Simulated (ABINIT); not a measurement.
**Completion of the band sum in GW: MgO (P6_3mc)**

Wanted: gap and time of MgO (P6_3mc) with truncated and completed band sums.

Main program and level: ABINIT 10.8.3; PBEsol and many-body steps on it, plane waves.

Most raw output is cut from this account.

### Step 1. Starting point

The structure is hexagonal, space group P6_3mc (No. 186). Conventional cell: a = 3.308 Å, b = 3.308 Å, c = 4.983 Å, α = 90.00°, β = 90.00°, γ = 120.00°. Nearest to Mg lie 4 O at 1.97 to 1.99 Å. Nearest to O lie 4 Mg at 1.97 to 1.99 Å. Farther neighbours and most contacts between anions are not listed.

The cell and positions are those that the Materials Project relaxed with its own functionals (PBE, PBE+U or r2SCAN), kept fixed. This is not the form that MgO usually takes at ambient conditions.

### Step 2. Empty states on the mesh, 3×3×2 mesh, 89 bands

This step: ABINIT 10.8.3; DFT, PBEsol, plane waves, norm-conserving pseudopotentials.

The sums over transitions need many empty states on a uniform mesh; this step solves for them.

Contents of run.abi:

```
acell 3*1.0 Angstrom
rprim 
  3.307786986490 0.000000000027 0.000000000000
  -1.653893493269 2.864627560595 0.000000000000
  0.000000000000 0.000000000000 4.982881670000
ntypat 2
znucl 12 8
natom 4
typat 1 1 2 2
xred 
  0.333333333333 0.666666666667 0.002159740000
  0.666666666667 0.333333333333 0.502159740000
  0.333333333333 0.666666666667 0.402440260000
  0.666666666667 0.333333333333 0.902440260000
pp_dirpath "pseudos"
pseudos "Mg.upf, O.upf"
ecut 38
ngkpt 3 3 2
nshiftk 1
shiftk 0 0 0
kptopt 1
chksymbreak 0
iscf -2
irdden 1
istwfk *1
nband 89
nbdbuf 8
tolwfr 1e-09
nstep 60
prtvol 0
indata_prefix "in"
outdata_prefix "out"
tmpdata_prefix "tmp"
```

Launch:

```console
> OMP_NUM_THREADS=1 mpirun -n 4 abinit run.abi > log
```

Wall time 12 s (4 MPI ranks of Arm Neoverse V2, shared host); peak memory 0.29 GiB; 48 s of CPU time.

Numbers from this step:

```yaml
gap: 3.365 eV
k_of_the_valence_top: 0, 0, 0
k_of_the_conduction_bottom: 0, 0, 0
least_direct_gap: 3.365 eV
k_points_computed: 6
lowest_point_of_the_top_converged_band_above_the_valence_top: 64.8774 eV
```

On this mesh the gap is 3.365 eV.

The density comes from a self-consistent run that is not shown.

### Step 3. Screening, 3×3×2 mesh, 81 bands, screening to 152.4 eV

The RPA dielectric matrix is built and inverted for each q.

This step: RPA screening on PBEsol, plane waves, norm-conserving pseudopotentials.

run.abi, as its differences from that of step 2:

```diff
@@ -22,10 +22,11 @@
 chksymbreak 0
-iscf -2
-irdden 1
 istwfk *1
-nband 89
-nbdbuf 8
-tolwfr 1e-09
-nstep 60
-prtvol 0
+occopt 1
+irdwfk 1
+optdriver 3
+nband 81
+ecuteps 5.6
+inclvkb 2
+awtr 1
+symchi 1
 indata_prefix "in"
```

It took 8.8 s on 4 MPI ranks; peak memory 0.59 GiB; 35 s of CPU time.

Numbers from this step:

```
ε∞ with local fields, on this mesh, along the program's q direction : 3.151
the same without local fields                                       : 3.396
plasma frequency                                                    : 30.57 eV
plane waves in the screening matrix                                 : 197
```

Local fields lower ε∞ by 7 %. On a Γ-centred mesh this coarse the value itself is usually too large, while a short band sum pulls it down.

### Step 4. 81 bands

The self-energy is evaluated for the states that the input lists, and the levels follow from it, in one-shot runs by the linearised quasiparticle equation.

This step: G0W0 on PBEsol, plane waves, norm-conserving pseudopotentials.

run.abi, as its differences from that of step 3:

```diff
@@ -25,8 +25,15 @@
 irdwfk 1
-optdriver 3
+optdriver 4
 nband 81
+gwcalctyp 0
+ecutsigx 38
+symsigma 1
+nkptgw 1
+kptgw 
+  0.0000000000 0.0000000000 0.0000000000
+bdgw 
+  14 18
 ecuteps 5.6
-inclvkb 2
-awtr 1
-symchi 1
+irdscr 1
+ppmodel 1
 indata_prefix "in"
```

It took 3 s on 4 MPI ranks; peak memory 0.14 GiB.

This step gave:

| Property | Result |
| --- | --- |
| G0W0 gap on the points computed | 5.343 eV |
| starting gap on the mesh | 3.365 eV |
| k of the valence top | 0, 0, 0 |
| k of the conduction bottom | 0, 0, 0 |
| Z at the valence top | 0.791 |
| Z at the conduction bottom | 0.853 |
| least direct G0W0 gap on the computed points | 5.343 eV |

The gap on the mesh goes from 3.36 eV to 5.34 eV, a correction of +1.98 eV.

### Step 5. Screening, 3×3×2 mesh, 24 bands, screening to 152.4 eV

This step: RPA screening on PBEsol, plane waves, norm-conserving pseudopotentials.

run.abi, as its differences from that of step 4:

```diff
@@ -25,15 +25,8 @@
 irdwfk 1
-optdriver 4
-nband 81
-gwcalctyp 0
-ecutsigx 38
-symsigma 1
-nkptgw 1
-kptgw 
-  0.0000000000 0.0000000000 0.0000000000
-bdgw 
-  14 18
+optdriver 3
+nband 24
 ecuteps 5.6
-irdscr 1
-ppmodel 1
+inclvkb 2
+awtr 1
+symchi 1
 indata_prefix "in"
```

Wall time 2.6 s (4 MPI ranks); peak memory 0.13 GiB; 10 s of CPU time.

Numbers from this step:

| Item | Value |
| --- | --- |
| ε∞ with local fields, on this mesh, along the program's q direction | 3.011 |
| the same without local fields | 3.163 |
| plasma frequency | 30.57 eV |
| plane waves in the screening matrix | 197 |

### Step 6. 24 bands

This step: G0W0 on PBEsol, plane waves, norm-conserving pseudopotentials.

run.abi, as its differences from that of step 5:

```diff
@@ -25,8 +25,15 @@
 irdwfk 1
-optdriver 3
+optdriver 4
 nband 24
+gwcalctyp 0
+ecutsigx 38
+symsigma 1
+nkptgw 1
+kptgw 
+  0.0000000000 0.0000000000 0.0000000000
+bdgw 
+  14 18
 ecuteps 5.6
-inclvkb 2
-awtr 1
-symchi 1
+irdscr 1
+ppmodel 1
 indata_prefix "in"
```

Run time: 2.2 s. Hardware: 4 MPI ranks; peak memory 0.12 GiB; 8.3 s of CPU time.

This step gave:

| Quantity | Value |
| --- | --- |
| G0W0 gap on the points computed | 5.701 eV |
| starting gap on the mesh | 3.365 eV |
| k of the valence top | 0, 0, 0 |
| k of the conduction bottom | 0, 0, 0 |
| Z at the valence top | 0.773 |
| Z at the conduction bottom | 0.849 |
| least direct G0W0 gap on the computed points | 5.701 eV |

Against G0W0 in ABINIT (3×3×2 mesh, 81 bands, screening to 152.4 eV, Godby-Needs plasmon pole), the gap moves by +0.358 eV.

### Step 7. Screening, 3×3×2 mesh, 24 bands, screening to 152.4 eV

This step: RPA screening on PBEsol, plane waves, norm-conserving pseudopotentials.

run.abi, as its differences from that of step 6:

```diff
@@ -25,15 +25,10 @@
 irdwfk 1
-optdriver 4
+optdriver 3
 nband 24
-gwcalctyp 0
-ecutsigx 38
-symsigma 1
-nkptgw 1
-kptgw 
-  0.0000000000 0.0000000000 0.0000000000
-bdgw 
-  14 18
 ecuteps 5.6
-irdscr 1
-ppmodel 1
+inclvkb 2
+awtr 1
+symchi 1
+gwcomp 1
+gwencomp 2
 indata_prefix "in"
```

The job ended after 5.4 s (4 MPI ranks; peak memory 0.47 GiB).

This step gave:

```
ε∞ with local fields, on this mesh, along the program's q direction : 3.026
the same without local fields                                       : 3.163
plasma frequency                                                    : 30.57 eV
plane waves in the screening matrix                                 : 197
```

### Step 8. 24 bands, completed

This step: G0W0 on PBEsol, plane waves, norm-conserving pseudopotentials.

run.abi, as its differences from that of step 7:

```diff
@@ -25,8 +25,15 @@
 irdwfk 1
-optdriver 3
+optdriver 4
 nband 24
+gwcalctyp 0
+ecutsigx 38
+symsigma 1
+nkptgw 1
+kptgw 
+  0.0000000000 0.0000000000 0.0000000000
+bdgw 
+  14 18
 ecuteps 5.6
-inclvkb 2
-awtr 1
-symchi 1
+irdscr 1
+ppmodel 1
 gwcomp 1
```

Run time: 2.2 s. Hardware: 4 MPI ranks; peak memory 0.12 GiB.

Numbers from this step:

```yaml
g0w0_gap_on_the_points_computed: 5.832 eV
starting_gap_on_the_mesh: 3.365 eV
k_of_the_valence_top: 0, 0, 0
k_of_the_conduction_bottom: 0, 0, 0
least_direct_g0w0_gap_on_the_computed_points: 5.832 eV
```

Against G0W0 in ABINIT (3×3×2 mesh, 81 bands, screening to 152.4 eV, Godby-Needs plasmon pole), the gap moves by +0.489 eV.

### Step 9. Screening, 3×3×2 mesh, 39 bands, screening to 152.4 eV

This step: RPA screening on PBEsol, plane waves, norm-conserving pseudopotentials.

run.abi, as its differences from that of step 8:

```diff
@@ -25,17 +25,8 @@
 irdwfk 1
-optdriver 4
-nband 24
-gwcalctyp 0
-ecutsigx 38
-symsigma 1
-nkptgw 1
-kptgw 
-  0.0000000000 0.0000000000 0.0000000000
-bdgw 
-  14 18
+optdriver 3
+nband 39
 ecuteps 5.6
-irdscr 1
-ppmodel 1
-gwcomp 1
-gwencomp 2
+inclvkb 2
+awtr 1
+symchi 1
 indata_prefix "in"
```

Wall time 4.2 s (4 MPI ranks); peak memory 0.5 GiB; 17 s of CPU time.

This step gave:

```
ε∞ with local fields, on this mesh, along the program's q direction : 3.12
the same without local fields                                       : 3.34
plasma frequency                                                    : 30.57 eV
plane waves in the screening matrix                                 : 197
```

### Step 10. 39 bands

This step: G0W0 on PBEsol, plane waves, norm-conserving pseudopotentials.

run.abi, as its differences from that of step 9:

```diff
@@ -25,8 +25,15 @@
 irdwfk 1
-optdriver 3
+optdriver 4
 nband 39
+gwcalctyp 0
+ecutsigx 38
+symsigma 1
+nkptgw 1
+kptgw 
+  0.0000000000 0.0000000000 0.0000000000
+bdgw 
+  14 18
 ecuteps 5.6
-inclvkb 2
-awtr 1
-symchi 1
+irdscr 1
+ppmodel 1
 indata_prefix "in"
```

Elapsed: 2.5 s, on 4 MPI ranks; peak memory 0.12 GiB; 9.3 s of CPU time.

This step gave:

```
G0W0 gap on the points computed              : 5.374 eV
starting gap on the mesh                     : 3.365 eV
k of the valence top                         : 0, 0, 0
k of the conduction bottom                   : 0, 0, 0
least direct G0W0 gap on the computed points : 5.374 eV
```

Against G0W0 in ABINIT (3×3×2 mesh, 81 bands, screening to 152.4 eV, Godby-Needs plasmon pole), the gap moves by +0.031 eV.

### Step 11. Screening, 3×3×2 mesh, 39 bands, screening to 152.4 eV

This step: RPA screening on PBEsol, plane waves, norm-conserving pseudopotentials.

run.abi, as its differences from that of step 10:

```diff
@@ -25,15 +25,10 @@
 irdwfk 1
-optdriver 4
+optdriver 3
 nband 39
-gwcalctyp 0
-ecutsigx 38
-symsigma 1
-nkptgw 1
-kptgw 
-  0.0000000000 0.0000000000 0.0000000000
-bdgw 
-  14 18
 ecuteps 5.6
-irdscr 1
-ppmodel 1
+inclvkb 2
+awtr 1
+symchi 1
+gwcomp 1
+gwencomp 2
 indata_prefix "in"
```

Wall time 10 s (4 MPI ranks); peak memory 0.53 GiB.

This step gave:

| Property | Result |
| --- | --- |
| ε∞ with local fields, on this mesh, along the program's q direction | 3.130 |
| the same without local fields | 3.34 |
| plasma frequency | 30.57 eV |
| plane waves in the screening matrix | 197 |

### Step 12. 39 bands, completed

This step: G0W0 on PBEsol, plane waves, norm-conserving pseudopotentials.

run.abi, as its differences from that of step 11:

```diff
@@ -25,8 +25,15 @@
 irdwfk 1
-optdriver 3
+optdriver 4
 nband 39
+gwcalctyp 0
+ecutsigx 38
+symsigma 1
+nkptgw 1
+kptgw 
+  0.0000000000 0.0000000000 0.0000000000
+bdgw 
+  14 18
 ecuteps 5.6
-inclvkb 2
-awtr 1
-symchi 1
+irdscr 1
+ppmodel 1
 gwcomp 1
```

The job ended after 2.4 s (4 MPI ranks; peak memory 0.12 GiB; 9.3 s of CPU time).

Numbers from this step:

```
G0W0 gap on the points computed              : 5.584 eV
starting gap on the mesh                     : 3.365 eV
k of the valence top                         : 0, 0, 0
k of the conduction bottom                   : 0, 0, 0
least direct G0W0 gap on the computed points : 5.584 eV
```

Against G0W0 in ABINIT (3×3×2 mesh, 81 bands, screening to 152.4 eV, Godby-Needs plasmon pole), the gap moves by +0.241 eV.

### Step 13. The runs together

Times are wall times on 4 MPI ranks of Arm Neoverse V2, shared host, good to a factor of about two. A run's time includes the screening step that it read.

```csv
run,mesh,bands,screening cutoff (eV),DFT gap (eV),gap on the mesh (eV),direct (eV),ε∞ used,time
81 bands,3×3×2,81,152.4,3.365,5.343,5.343,3.15,12 s
24 bands,3×3×2,24,152.4,3.365,5.701,5.701,3.01,4.8 s
"24 bands, completed",3×3×2,24,152.4,3.365,5.832,5.832,3.03,7.6 s
39 bands,3×3×2,39,152.4,3.365,5.374,5.374,3.12,6.7 s
"39 bands, completed",3×3×2,39,152.4,3.365,5.584,5.584,3.13,13 s
```

### Step 14. What came out

```yaml
81_bands: 5.343 eV
24_bands: 5.701 eV
24_bands_completed: 5.832 eV
39_bands: 5.374 eV
39_bands_completed: 5.584 eV
```

**Reading.** 24 bands: +0.358 eV against 81 bands. 24 bands, completed: +0.489 eV against 81 bands. 39 bands: +0.031 eV against 81 bands. 39 bands, completed: +0.241 eV against 81 bands. The row with most bands is itself short of the limit, so it is no exact reference, and agreement of a truncated run with it can be a cancellation between the edges. In the G0W0 runs levels were corrected at 1 k point alone, so a gap called «on the mesh» is the least over those, and an edge elsewhere would be missed. The 3×3×2 mesh is coarse for this cell, which bears on the long-range parts of exchange and screening.

[Paths, hosts, dates, memory and timing lines, banners, echoed tables and standing remarks are left out of the program output.]

[Logs are printed without paths, hosts, clocks, repeated set-up lines and the standing remarks that a program may print on its own settings, such as how far it seeks lower states.]

[Runs of the session that timed out or met a known fault of the program may be left out.]

[Hosts, paths, dates, database ids (printed as entryN), source tags and the programs' standing remarks are cut or masked in the printed files.]

[G0W0 gaps are taken among the corrected bands and points alone; a level outside them can change the order at an edge.]

[Where the unnamed code stands beside ABINIT at settings called matched, ABINIT's density can come from a denser mesh and the files from another edition; pairs whose starting gaps differed by over 0.03 eV were left out, so agreement reads better than it is.]
